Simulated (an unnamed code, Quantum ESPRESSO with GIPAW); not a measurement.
# Zn(OH)2 (Wulfingite (deuterated)): from the crystal structure to its NMR spectrum

The task is to compute NMR shifts of Zn(OH)2 (Wulfingite (deuterated)) site by site and to simulate its spectra.

Program: Quantum ESPRESSO with GIPAW 8.0dev (patched build). Level of theory: DFT, PBEsol, plane-wave PAW (pslibrary 1.0.0 recipes), scalar-relativistic, GIPAW; a patched development version of the program. Results are calculated unless marked as measured.

### Step 1. Starting point

It takes space group P2_12_12_1 (No. 19, orthorhombic). The conventional cell has a = 4.909 Å, b = 5.146 Å, c = 8.488 Å, α = 90.00°, β = 90.00°, γ = 90.00°. Zn has 4 O at 1.97 to 1.99 Å nearest. O has 2 H at 1.01 to 1.72 Å and 2 Zn at 1.97 to 1.99 Å nearest. O has 2 H at 1.01 to 1.76 Å and 2 Zn at 1.98 Å nearest. Nearest to H lie 1 O at 1.01 Å. Nearest to H lie 1 O at 1.01 Å. Farther neighbours and most contacts between anions are not listed.

The cell is an entry of the Crystallography Open Database; it need not be the form that is stable at ambient conditions.

This structure had its atoms relaxed beforehand (DFT, PBEsol, plane-wave PAW (pslibrary 1.0.0 recipes), Quantum ESPRESSO with GIPAW), starting from the database entry, since shieldings follow bond lengths closely.

### Step 2. Ground state

First the ground state. The response equations take the occupied wavefunctions as exact, so conv_thr is set much tighter than for an energy. No empty states are asked for: the response is solved without them. The mesh has a spacing of 0.26 Å⁻¹ at most. The PAW files were made with ld1.x from the pslibrary 1.0.0 recipes, with GIPAW reconstruction switched on.

The input, run_scf.py:

```python
from ase import Atoms
from ase.calculators.espresso import Espresso, EspressoProfile

atoms = Atoms(
    ['Zn', 'Zn', 'Zn', 'Zn', 'O', 'O', 'O', 'O', 'O', 'O', 'O', 'O', 'H', 'H', 'H', 'H', 'H', 'H', 'H', 'H'],
    cell=[
        [4.90855000, 0.00000000, 0.00000000],
        [0.00000000, 5.14641000, 0.00000000],
        [0.00000000, 0.00000000, 8.48800000],
    ],
    scaled_positions=[
        [0.92718877, 0.14577456, 0.87631155],
        [0.57281123, 0.85422544, 0.37631155],
        [0.42718877, 0.35422544, 0.12368845],
        [0.07281123, 0.64577456, 0.62368845],
        [0.82104700, 0.81721683, 0.77452993],
        [0.67895300, 0.18278317, 0.27452993],
        [0.32104700, 0.68278317, 0.22547007],
        [0.17895300, 0.31721683, 0.72547007],
        [0.88300879, 0.61716213, 0.41887028],
        [0.61699121, 0.38283787, 0.91887028],
        [0.38300879, 0.88283787, 0.58112972],
        [0.11699121, 0.11716213, 0.08112972],
        [0.75078426, 0.32358366, 0.34564445],
        [0.74921574, 0.67641634, 0.84564445],
        [0.25078426, 0.17641634, 0.65435555],
        [0.24921574, 0.82358366, 0.15435555],
        [0.53458063, 0.85817567, 0.66018537],
        [0.96541937, 0.14182433, 0.16018537],
        [0.03458063, 0.64182433, 0.33981463],
        [0.46541937, 0.35817567, 0.83981463],
    ],
    pbc=True,
)
atoms.calc = Espresso(
    profile=EspressoProfile(command='mpirun -np 4 pw.x -nk 4', pseudo_dir='./'),
    pseudopotentials={
        'Zn': 'Zn.pbesol-dn-kjpaw_psl.1.0.0-gipaw.UPF',
        'O': 'O.pbesol-n-kjpaw_psl.1.0.0-gipaw.UPF',
        'H': 'H.pbesol-kjpaw_psl.1.0.0-gipaw.UPF',
    },
    input_data={
        'control': {'calculation': 'scf', 'prefix': 'x', 'outdir': './tmp/'},
        'system': {'ecutwfc': 55, 'ecutrho': 330, 'nbnd': 52},
        'electrons': {'conv_thr': 1.0e-10, 'mixing_beta': 0.7, 'electron_maxstep': 100},
    },
    kpts=(5, 5, 3),
    koffset=(1, 1, 1),
)
print('energy', atoms.get_potential_energy(), 'eV')
```

ASE writes espresso.pwi from it and starts pw.x, whose log goes to espresso.pwo.

On the command line:

```
> python run_scf.py
```

The program printed:

```text
Warning: card &CELL ignored
Warning: card &FCP ignored
Warning: card &RISM ignored

     using ibrav=0 with symmetry is DISCOURAGED, use correct ibrav instead

     bravais-lattice index     =            0
     lattice parameter (alat)  =       9.2758  a.u.
     unit-cell volume          =    1446.9702 (a.u.)^3
     number of atoms/cell      =           20
     number of atomic types    =            3
     number of electrons       =       104.00
     number of Kohn-Sham states=           52
     kinetic-energy cutoff     =      55.0000  Ry
     charge density cutoff     =     330.0000  Ry
     scf convergence threshold =      1.0E-10
     mixing beta               =       0.7000
     number of iterations used =            8  plain     mixing
     Exchange-correlation= SLA-PW-PSX-PSC
                           (   1   4  10   8   0   0   0)
[...]
Zn               12.00    65.38000     Zn( 1.00)
     O                 6.00    15.99900     O ( 1.00)
     H                 1.00     1.00800     H ( 1.00)

      4 Sym. Ops. (no inversion) found ( 3 have fractional translation)
[...]
number of k points=    18
[...]
Dense  grid:   146497 G-vectors     FFT dimensions: (  54,  60,  96)

     Smooth grid:    79717 G-vectors     FFT dimensions: (  48,  48,  80)

     Check: negative core charge=   -0.000003

     Initial potential from superposition of free atoms

     starting charge     103.9859, renormalised to     104.0000
     Starting wfcs are   76 randomized atomic wfcs

     Self-consistent Calculation

     iteration #  1     ecut=    55.00 Ry     beta= 0.70
     Davidson diagonalization with overlap
     ethr =  1.00E-02,  avg # of iterations =  2.0

     total energy              =   -1301.33217224 Ry
     estimated scf accuracy    <       2.71534644 Ry

     iteration #  2     ecut=    55.00 Ry     beta= 0.70
     Davidson diagonalization with overlap
     ethr =  2.61E-03,  avg # of iterations =  5.0

     total energy              =   -1302.57037722 Ry
     estimated scf accuracy    <       1.45163684 Ry

     iteration #  3     ecut=    55.00 Ry     beta= 0.70
     Davidson diagonalization with overlap
     ethr =  1.40E-03,  avg # of iterations =  2.0

     total energy              =   -1302.50706178 Ry
     estimated scf accuracy    <       0.29185445 Ry

[...]
total energy              =   -1302.85434819 Ry
[...]
iteration # 30     ecut=    55.00 Ry     beta= 0.70
     Davidson diagonalization with overlap
     ethr =  2.08E-12,  avg # of iterations =  3.4

     total energy              =   -1302.85434819 Ry
     estimated scf accuracy    <          1.3E-09 Ry

     iteration # 31     ecut=    55.00 Ry     beta= 0.70
     Davidson diagonalization with overlap
     ethr =  1.25E-12,  avg # of iterations =  6.0

     End of self-consistent calculation
     [one-electron energies left out]

!    total energy              =   -1302.85434819 Ry
     total all-electron energy =    -15567.312787 Ry
     estimated scf accuracy    <          2.5E-11 Ry

     The total energy is the sum of the following terms:
     one-electron contribution =    -566.25796904 Ry
     hartree contribution      =     369.45230823 Ry
     xc contribution           =    -251.46979908 Ry
     ewald contribution        =    -408.95947443 Ry
     one-center paw contrib.   =    -445.61941387 Ry

     convergence has been achieved in  31 iterations
[...]
JOB DONE.
```

It took 5.5 min on 4 MPI ranks of Arm Neoverse V1, shared host; peak memory 1.3 GiB; 22 min of CPU time.

It converged in 31 cycles to an estimated accuracy of 3e-11 Ry, on 18 irreducible k-points.

### Step 3. GIPAW: job nmr

The job finds the current that a weak uniform field induces (applied as a long wave, q_gipaw) and the field that this current makes at each nucleus. On atoms with p or d valence electrons much of the paramagnetic part arises close to the nucleus, where the PAW partial waves rebuild the true states. pawproj makes the reconstruction use the PAW data sets' own projectors.

The input, nmr.in:

```
&inputgipaw
  job = 'nmr'
  prefix = 'x'
  tmp_dir = './tmp/'
  restart_mode = 'from_scratch'
  verbosity = 'low'
  q_gipaw = 0.01
  spline_ps = .true.
  conv_threshold = 1.0d-11
  use_nmr_macroscopic_shape = .false.
  pawproj(1) = .true.
  pawproj(2) = .true.
  pawproj(3) = .true.
/
```

On the command line:

```
> mpirun -np 4 gipaw.x -in nmr.in > nmr.out
```

The program printed:

```text
[banner, memory and clock lines left out]
[a note of our patched build left out]

     Parallelizing q-star over 1 images

     IMPORTANT: XC functional enforced from input :
     Exchange-correlation= PBESOL
                           (   1   4  10   8   0   0   0)
     Any further DFT definition will be discarded
     Please, verify this is what you really want

     Check: negative core charge=   -0.000003
[...]
projs nearly linearly dependent: l=0  n1,n2= 1, 2  s=  0.99970544
[...]
alpha_pv=     36.4720 eV

     spline_ps is .false., expect some extrapolation errors

     q-space interpolation up to    66.00 Rydberg

     GIPAW job: nmr
     NMR macroscopic correction: no
[...]
Computing the magnetic susceptibility     isolve=0    ethr=  0.1000E-10
     Starting from scratch
     k-point #    1 of    18      pool #  1    cpu time:       1.7
[...]
End of magnetic susceptibility calculation

     f-sum rule (1st term):
           -74.9962          0.0000          0.0000
             0.0000        -74.9872          0.0000
             0.0000          0.0000        -75.0312

     f-sum rule (2nd term):
            -1.4459          0.0000          0.0000
             0.0000         -1.4547          0.0000
             0.0000          0.0000         -1.4116

     f-sum rule (should be   -76.4409):
           -76.4421          0.0000          0.0000
             0.0000        -76.4420          0.0000
             0.0000          0.0000        -76.4428

[... susceptibilities left out ...]
     Contributions to the NMR chemical shifts: -------------------------------

     Macroscopic shape contribution in ppm:                    0.00
             0.0000          0.0000          0.0000
             0.0000          0.0000          0.0000
             0.0000          0.0000          0.0000

     Core contribution in ppm:

     Atom  1  Zn  pos: (  0.927189  0.152839  1.515342)  core sigma:        2274.59
     Atom  2  Zn  pos: (  0.572811  0.895620  0.650728)  core sigma:        2274.59
     Atom  3  Zn  pos: (  0.427189  0.371391  0.213885)  core sigma:        2274.59
     Atom  4  Zn  pos: (  0.072811  0.677068  1.078499)  core sigma:        2274.59
     Atom  5  O   pos: (  0.821047  0.856818  1.339339)  core sigma:         270.50
     Atom  6  O   pos: (  0.678953  0.191641  0.474725)  core sigma:         270.50
     Atom  7  O   pos: (  0.321047  0.715870  0.389889)  core sigma:         270.50
     Atom  8  O   pos: (  0.178953  0.332589  1.254503)  core sigma:         270.50
     Atom  9  O   pos: (  0.883009  0.647069  0.724322)  core sigma:         270.50
     Atom 10  O   pos: (  0.616991  0.401390  1.588936)  core sigma:         270.50
     Atom 11  O   pos: (  0.383009  0.925619  1.004906)  core sigma:         270.50
     Atom 12  O   pos: (  0.116991  0.122840  0.140292)  core sigma:         270.50
     Atom 13  H   pos: (  0.750784  0.339264  0.597698)  core sigma:           0.00
     Atom 14  H   pos: (  0.749216  0.709194  1.462312)  core sigma:           0.00
     Atom 15  H   pos: (  0.250784  0.184965  1.131530)  core sigma:           0.00
     Atom 16  H   pos: (  0.249216  0.863493  0.266916)  core sigma:           0.00
     Atom 17  H   pos: (  0.534581  0.899761  1.141611)  core sigma:           0.00
     Atom 18  H   pos: (  0.965419  0.148697  0.276997)  core sigma:           0.00
     Atom 19  H   pos: (  0.034581  0.672926  0.587617)  core sigma:           0.00
     Atom 20  H   pos: (  0.465419  0.375532  1.452231)  core sigma:           0.00

     Bare contribution in ppm:

     Atom  1  Zn  pos: (  0.927189  0.152839  1.515342)  bare sigma:          36.73
[...]
Atom  2  Zn  pos: (  0.572811  0.895620  0.650728)  bare sigma:          36.73
[...]
Atom  3  Zn  pos: (  0.427189  0.371391  0.213885)  bare sigma:          36.73
[...]
Atom  4  Zn  pos: (  0.072811  0.677068  1.078499)  bare sigma:          36.73
[...]
Atom  5  O   pos: (  0.821047  0.856818  1.339339)  bare sigma:          72.10
[...]
Atom  6  O   pos: (  0.678953  0.191641  0.474725)  bare sigma:          72.10
[...]
Atom  7  O   pos: (  0.321047  0.715870  0.389889)  bare sigma:          72.10
[...]
Atom  8  O   pos: (  0.178953  0.332589  1.254503)  bare sigma:          72.10
[...]
Atom  9  O   pos: (  0.883009  0.647069  0.724322)  bare sigma:          71.25
[...]
Atom 10  O   pos: (  0.616991  0.401390  1.588936)  bare sigma:          71.25
[...]
Atom 11  O   pos: (  0.383009  0.925619  1.004906)  bare sigma:          71.25
[...]
Atom 12  O   pos: (  0.116991  0.122840  0.140292)  bare sigma:          71.25
[...]
Atom 13  H   pos: (  0.750784  0.339264  0.597698)  bare sigma:          13.77
[...]
Atom 14  H   pos: (  0.749216  0.709194  1.462312)  bare sigma:          13.77
[...]
Atom 15  H   pos: (  0.250784  0.184965  1.131530)  bare sigma:          13.77
[...]
Atom 15  H   pos: (  0.250784  0.184965  1.131530)  para_oo sigma:           0.00
[...]
Atom 16  H   pos: (  0.249216  0.863493  0.266916)  para_oo sigma:           0.00
[...]
Atom 17  H   pos: (  0.534581  0.899761  1.141611)  para_oo sigma:           0.00
[...]
Atom 18  H   pos: (  0.965419  0.148697  0.276997)  para_oo sigma:           0.00
[...]
Atom 19  H   pos: (  0.034581  0.672926  0.587617)  para_oo sigma:           0.00
[...]
Atom 20  H   pos: (  0.465419  0.375532  1.452231)  para_oo sigma:           0.00
[...]
Paramagnetic US L_R Q_R contribution in ppm:

     Atom  1  Zn  pos: (  0.927189  0.152839  1.515342)  para_lq sigma:       -1802.73
[...]
Atom  2  Zn  pos: (  0.572811  0.895620  0.650728)  para_lq sigma:       -1802.73
[...]
Atom  3  Zn  pos: (  0.427189  0.371391  0.213885)  para_lq sigma:       -1802.73
[...]
Atom  4  Zn  pos: (  0.072811  0.677068  1.078499)  para_lq sigma:       -1802.73
[...]
Atom  5  O   pos: (  0.821047  0.856818  1.339339)  para_lq sigma:        -210.28
[...]
Atom  6  O   pos: (  0.678953  0.191641  0.474725)  para_lq sigma:        -210.28
[...]
Atom  7  O   pos: (  0.321047  0.715870  0.389889)  para_lq sigma:        -210.28
[...]
Atom  8  O   pos: (  0.178953  0.332589  1.254503)  para_lq sigma:        -210.28
[...]
Atom  9  O   pos: (  0.883009  0.647069  0.724322)  para_lq sigma:        -210.71
[...]
Atom 10  O   pos: (  0.616991  0.401390  1.588936)  para_lq sigma:        -210.71
[...]
Atom 11  O   pos: (  0.383009  0.925619  1.004906)  para_lq sigma:        -210.71
[...]
Atom 12  O   pos: (  0.116991  0.122840  0.140292)  para_lq sigma:        -210.71
[...]
Atom 13  H   pos: (  0.750784  0.339264  0.597698)  para_lq sigma:           0.00
[...]
Atom 14  H   pos: (  0.749216  0.709194  1.462312)  para_lq sigma:           0.00
[...]
Atom 15  H   pos: (  0.250784  0.184965  1.131530)  para_lq sigma:           0.00
[...]
Atom 16  H   pos: (  0.249216  0.863493  0.266916)  para_lq sigma:           0.00
[...]
Atom 17  H   pos: (  0.534581  0.899761  1.141611)  para_lq sigma:           0.00
[...]
Atom 18  H   pos: (  0.965419  0.148697  0.276997)  para_lq sigma:           0.00
[...]
Atom 19  H   pos: (  0.034581  0.672926  0.587617)  para_lq sigma:           0.00
[...]
Atom 20  H   pos: (  0.465419  0.375532  1.452231)  para_lq sigma:           0.00
[...]
Total NMR chemical shifts in ppm: ---------------------------------------
     (adopting the Simpson convention for anisotropy and asymmetry)-----------

     Atom  1  Zn  pos: (  0.927189  0.152839  1.515342)  Total sigma:        1479.52
          1460.3109         -1.3897          6.0483
             6.1149       1479.9034         35.7294
            -2.5925         28.2172       1498.3561

     Zn      1    anisotropy:     64.52    eta:    0.1082
[...]
Atom  2  Zn  pos: (  0.572811  0.895620  0.650728)  Total sigma:        1479.52
[... its tensor is left out ...]
     Atom  3  Zn  pos: (  0.427189  0.371391  0.213885)  Total sigma:        1479.52
[... its tensor is left out ...]
     Atom  4  Zn  pos: (  0.072811  0.677068  1.078499)  Total sigma:        1479.52
[... its tensor is left out ...]
     Atom  5  O   pos: (  0.821047  0.856818  1.339339)  Total sigma:         259.44
           253.3518          8.7098          0.0870
            12.3681        264.4477        -19.4208
            -2.6462        -23.8445        260.5158

     O       5    anisotropy:     40.61    eta:    0.5838
[...]
Atom  6  O   pos: (  0.678953  0.191641  0.474725)  Total sigma:         259.44
[... its tensor is left out ...]
     Atom  7  O   pos: (  0.321047  0.715870  0.389889)  Total sigma:         259.44
[... its tensor is left out ...]
     Atom  8  O   pos: (  0.178953  0.332589  1.254503)  Total sigma:         259.44
[... its tensor is left out ...]
     Atom  9  O   pos: (  0.883009  0.647069  0.724322)  Total sigma:         256.33
           268.5219         15.7804        -21.2440
            13.9037        243.0288          8.6883
           -26.6827          2.8925        257.4461

     O       9    anisotropy:     49.15    eta:    0.8334
[...]
Atom 10  O   pos: (  0.616991  0.401390  1.588936)  Total sigma:         256.33
[... its tensor is left out ...]
     Atom 11  O   pos: (  0.383009  0.925619  1.004906)  Total sigma:         256.33
[... its tensor is left out ...]
     Atom 12  O   pos: (  0.116991  0.122840  0.140292)  Total sigma:         256.33
[... its tensor is left out ...]
     Atom 13  H   pos: (  0.750784  0.339264  0.597698)  Total sigma:          14.68
             7.4944          8.8559          6.8233
             9.2335         24.1878         11.9734
             7.4947         12.2931         12.3726

     H      13    anisotropy:     32.48    eta:    0.1385
[...]
Atom 14  H   pos: (  0.749216  0.709194  1.462312)  Total sigma:          14.68
[... its tensor is left out ...]
     Atom 15  H   pos: (  0.250784  0.184965  1.131530)  Total sigma:          14.68
[... its tensor is left out ...]
     Atom 16  H   pos: (  0.249216  0.863493  0.266916)  Total sigma:          14.68
[... its tensor is left out ...]
     Atom 17  H   pos: (  0.534581  0.899761  1.141611)  Total sigma:          14.48
            23.9676         -2.7477         15.5679
            -2.8065          2.4222         -1.5918
            15.6622         -1.6505         17.0471

     H      17    anisotropy:     33.47    eta:    0.1150
[...]
Atom 18  H   pos: (  0.965419  0.148697  0.276997)  Total sigma:          14.48
[... its tensor is left out ...]
     Atom 19  H   pos: (  0.034581  0.672926  0.587617)  Total sigma:          14.48
[... its tensor is left out ...]
     Atom 20  H   pos: (  0.465419  0.375532  1.452231)  Total sigma:          14.48
[... its tensor is left out ...]
```

Run time: 37 min. Hardware: 4 MPI ranks; peak memory 0.66 GiB.

The f-sum rule is met to 0.0019 of 76.4 (0.002 %). Converged shieldings require that this miss be small, but a small miss does not prove them.

From the symmetric part of each tensor, with principal values σ11 ≤ σ22 ≤ σ33: σ_iso is their mean, the span is σ33 − σ11 and the skew 3(σ_iso − σ22)/span. (gipaw.x prints an anisotropy in another convention.)

```
site  atom no.  atoms in cell  σ_iso (ppm)  span (ppm)  skew
  Zn         1              4         1480          67  0.86
O(1)         5              4        259.4        48.5  0.35
O(2)         9              4        256.3        62.8  0.13
H(1)        13              4        14.68       33.98  0.82
H(2)        17              4        14.48       34.76  0.85
```

The macroscopic shape term is switched off. For a spherical sample the valence susceptibility of this run would add about 8 ppm to every site, a rough estimate, since the susceptibility converges slowly and lacks part of the PAW terms. Differences within the crystal don't depend on it, but shieldings of different compounds can't be compared to better than a few ppm without it.

In this run the largest span is that of Zn (site symmetry 1), with principal values 1456, 1460 and 1523 ppm. On O(1) the most shielded direction lies 6° off its short bond to H. On O(2) the most shielded direction lies 7° off its short bond to H.

How the isotropic values are made up (ppm). The core part is that of the free atom's core; bare is the current of the smooth valence states; the last two are what the PAW spheres add to the diamagnetic and the paramagnetic current:

```
site    core  bare  reconstruction, dia  reconstruction, para
  Zn  2274.6  36.7                214.3               -1046.1
O(1)   270.5  72.1                 17.8                -100.9
O(2)   270.5  71.2                 17.7                -103.1
H(1)     0.0  13.8                  0.9                   0.0
H(2)     0.0  13.6                  0.9                   0.0
```

(Part 1 of 2 ends here.)

[Banner, clock, file and message-heading lines were taken out of the pw.x and gipaw.x logs.]

[Logs are printed without paths, hosts, clocks, repeated set-up lines and the standing remarks that a program may print on its own settings, such as how far it seeks lower states.]

[Hosts, paths, dates, database ids (printed as entryN), source tags and the programs' standing remarks are cut or masked in the printed files.]

[Where no reference line passes its bar on scatter, no shift is given, so a measured shift of this compound may stand uncompared.]
